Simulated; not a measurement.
# Collinear magnetic orders of GdIn, part 2 of 2

Wanted: the moments of GdIn and the energy of each order that was tried.

Plane-wave spin-polarised DFT; first run at PBE with U = 6 eV on Gd f; each input names its own settings.

So far, largest site moment (μB): step 2 (run 1 (ferro +)) 7.22; step 3 (run 2 (antiferro q=(1/2,1/2,0) +−)) 7.27; step 4 (run 3 (antiferro q=(1/2,1/2,1/2) +−)) 7.17; step 5 (order 4, typed as antiferro q=(0,1/2,0) +−) 7.30.

## (6) Order 5, typed as antiferro q=(0,1/2,1/2) +−

Level of this step: PBE with U = 6 eV on Gd f; plane-wave spin-polarised DFT, collinear, PAW, self-consistent single point; PAW set soft_1.

This order needs a doubled cell of 4 atoms.

This run holds the same structure in another cell (c 3.640 → 5.284 Å, α 90.0 → 43.5°).

Contents of input.yaml:

```yaml
crystal:
  lattice:
    - [3.83, 0.0, 0.0]
    - [0.0, 7.66, 0.0]
    - [0.0, 3.83, 3.64]
  atoms:
    - { symbol: Gd, position: [0.0, 0.0, 0.0], spin: 7.0 }
    - { symbol: Gd, position: [0.0, 0.5, 0.0], spin: -7.0 }
    - { symbol: In, position: [0.5, 0.0, 0.5] }
    - { symbol: In, position: [0.5, 0.5, 0.5] }
magnetization:
  spin_polarized: true
kpoints:
  mp_grid: { grid: [8, 4, 8] }
hamiltonian:
  xc: pbe
  hubbard: { sites: [{ species: Gd, l: f, u_eff: 6.0 }] }
  pseudopotentials: { kind: paw, paw: { folder: soft_1 } }
scf:
  occupations: { method: fermi_dirac, width: 0.05 }
  lower_state_search: "off"
checkpoint:
  write: ground.run
  compress: false
  write_wavefunctions: false
  write_every: 100000
```

On the command line:

```bash
dft run input.yaml --threads 4 --pin off --max-ram 8192MiB --backend cpu --events-out ev --progress --plain --runs-dir out
```

Numbers of over 12 decimals in the logs are rounded to 6 here.

Log:

```text
[...]
Crystal: 4 atoms, lattice volume = 106.790 Å³
Basis set: ecut = 420 eV, 2085 PW (Γ)
Bands: 46, of which v1, the nominal top of the filled ones, is band 31 counted from 1 (30 counted from 0)
Symmetry: 8 space group operations
[...]
k-points: 65 of 256
[...]
Starting moments: Σ|m| = 14 μB on 2 of 4 sites
[...]
Per-site moments (μB) at R_I (Å): [(7.218891, 1.345967), (-7.218891, 1.345967), (-3.1469372289217363e-16, 1.345967), (3.1377421674819505e-16, 1.345967)]
Free energy (F): -29862.829308 eV
[...]
Internal energy: -29862.813572 eV  (E = F + TS)
E sigma→0 (E₀):  -29862.821440 eV
Entropy (-TS):   -0.015736 eV (-3.934 meV/atom)
Fermi energy:    12.852633 eV
[...]
Occupation matrices written to <dir>
[key lines of the parts left out:]
SCF converged after 16 iterations
Magnetization: 0.0000 μB (31.0000 up, 31.0000 down)
```

Wall time 10 s (4 threads of Arm Neoverse V1, shared host); peak memory 0.83 GiB; 39 s of CPU time.

The run ends antiferromagnetic, with moments up to 7.22 μB, 0.241 meV an atom above the first run in free energy.

## (7) Order 6, typed as antiferro q=(0,0,1/2) +−

The cell is doubled to 4 atoms to hold this order.

This run holds the same structure in another cell (b 7.660 → 3.830 Å, c 5.284 → 7.280 Å, α 43.5 → 90.0°).

input.yaml, the sections that differ from step 6:

```yaml
crystal:
  lattice:
    - [3.83, 0.0, 0.0]
    - [0.0, 3.83, 0.0]
    - [0.0, 0.0, 7.28]
  atoms:
    - { symbol: Gd, position: [0.0, 0.0, 0.0], spin: 7.0 }
    - { symbol: Gd, position: [0.0, 0.0, 0.5], spin: -7.0 }
    - { symbol: In, position: [0.5, 0.5, 0.25] }
    - { symbol: In, position: [0.5, 0.5, 0.75] }
kpoints:
  mp_grid: { grid: [8, 8, 4] }
# magnetization, hamiltonian, scf, checkpoint: as in step 6
```

Log:

```text
[...]
Crystal: 4 atoms, lattice volume = 106.790 Å³
Basis set: ecut = 420 eV, 2089 PW (Γ)
Bands: 46, of which v1, the nominal top of the filled ones, is band 31 counted from 1 (30 counted from 0)
Symmetry: 16 space group operations
[...]
k-points: 45 of 256
[...]
Starting moments: Σ|m| = 14 μB on 2 of 4 sites
[...]
Per-site moments (μB) at R_I (Å): [(7.271330, 1.345967), (-7.271330, 1.345967), (6.744966754576745e-16, 1.345967), (-6.818695780871361e-16, 1.345967)]
Free energy (F): -29862.875720 eV
[...]
Internal energy: -29862.860088 eV  (E = F + TS)
E sigma→0 (E₀):  -29862.867904 eV
Entropy (-TS):   -0.015632 eV (-3.908 meV/atom)
Fermi energy:    12.855978 eV
[...]
Occupation matrices written to <dir>
[key lines of the parts left out:]
SCF converged after 13 iterations
Magnetization: 0.0000 μB (31.0000 up, 31.0000 down)
```

Wall time 5.5 s (4 threads); peak memory 0.7 GiB; 21 s of CPU time.

The run ends antiferromagnetic, with moments up to 7.27 μB, 11.4 meV an atom below the first run in free energy.

## (8) The states side by side

Lowest of the starts tried; no proof of the ground state. Ranking, by row:

```csv
typed order,final state,order kept,energy over the lowest (meV an atom),energy (meV a magnetic atom),largest moment (μB),net moment (μB a cell),atoms
"antiferro q=(0,1/2,0) +-",antiferromagnetic,yes,0,0,7.303,0,4
"antiferro q=(0,0,1/2) +-",antiferromagnetic,yes,6.372,12.74,7.271,0,4
"antiferro q=(1/2,1/2,0) +-",antiferromagnetic,yes,9.342,18.68,7.269,0,4
ferro +,ferromagnetic,yes,17.73,35.47,7.218,7.34,2
"antiferro q=(0,1/2,1/2) +-",antiferromagnetic,yes,17.98,35.95,7.219,0,4
"antiferro q=(1/2,1/2,1/2) +-",antiferromagnetic,yes,22.89,45.78,7.17,0,4
```

## (9) Do the couplings give these energies?

Couplings from a run on the lowest state (constrained moments), the nearest shells, then any above a tenth of the largest J:

```csv
pair,distance (Å),mean J (meV),range within the shell (meV)
Gd–Gd,3.64,4.25,0
Gd–Gd,3.83,1.50,0.44
Gd–Gd,5.28,-1.20,0.11
Gd–Gd,5.42,-1.09,0
Gd–Gd,6.53,-0.962,0
Gd–Gd,7.28,0.665,0
Gd–Gd,7.66,0.151,0.41
Gd–Gd,8.23,-0.236,0.017
```

With E = −Σ J e·e over ordered pairs, summed pair by pair out to 11.49 Å, the orders cost (meV a magnetic atom):

```csv
typed order,self-consistent,from the couplings
"antiferro q=(0,1/2,0) +-",0.0,0.0
"antiferro q=(0,0,1/2) +-",12.7,15.1
"antiferro q=(1/2,1/2,0) +-",18.7,19.6
ferro +,35.5,32.1
"antiferro q=(0,1/2,1/2) +-",36.0,33.6
"antiferro q=(1/2,1/2,1/2) +-",45.8,38.3
```

## (10) Results

```json
{
 "lowest state found": "antiferromagnetic (typed antiferro q=(0,1/2,0) +−)",
 "largest site moment in that state": "7.30 μB",
 "net moment a cell in that state": "0 μB",
 "next state": "antiferromagnetic, 12.7 meV a magnetic atom higher"
}
```

In words: Of the runs that finished, the antiferromagnetic state from the start «antiferro q=(0,1/2,0) +−» lies lowest, with moments up to 7.30 μB, 13 meV a magnetic atom below the next, another antiferromagnetic state. The moments on Gd change by no more than 2 % between the orders, so they keep their size. The couplings rank the orders as the self-consistent runs do; the largest miss is 7.50 meV, on an order at 45.8 meV.

Caveats: Only free energies at a smearing of 0.05 eV are compared; with states at the Fermi level the differences shift at zero width. Only 6 distinct collinear end states were compared; further patterns, canted and longer-period orders are not in the ranking. The cell is a database entry; whether it is the phase that this substance takes at low temperature was not checked, so the results belong to this structure alone. The program's own search for lower states was off in the run that this rests on. The 4f shell is half filled, so it carries no orbital moment to first order.

[Logs and program files are shortened in this print: banners, set-up blocks, solver, clock and traceback lines can be left out without a mark of their own.]

[Logs are printed without paths, hosts, clocks, repeated set-up lines and the standing remarks that a program may print on its own settings, such as how far it seeks lower states.]

[Hosts, paths, dates, database ids (printed as entryN), source tags and the programs' standing remarks are cut or masked in the printed files.]

[Where a cell is said to come from a database of computed structures, the database is the Materials Project.]
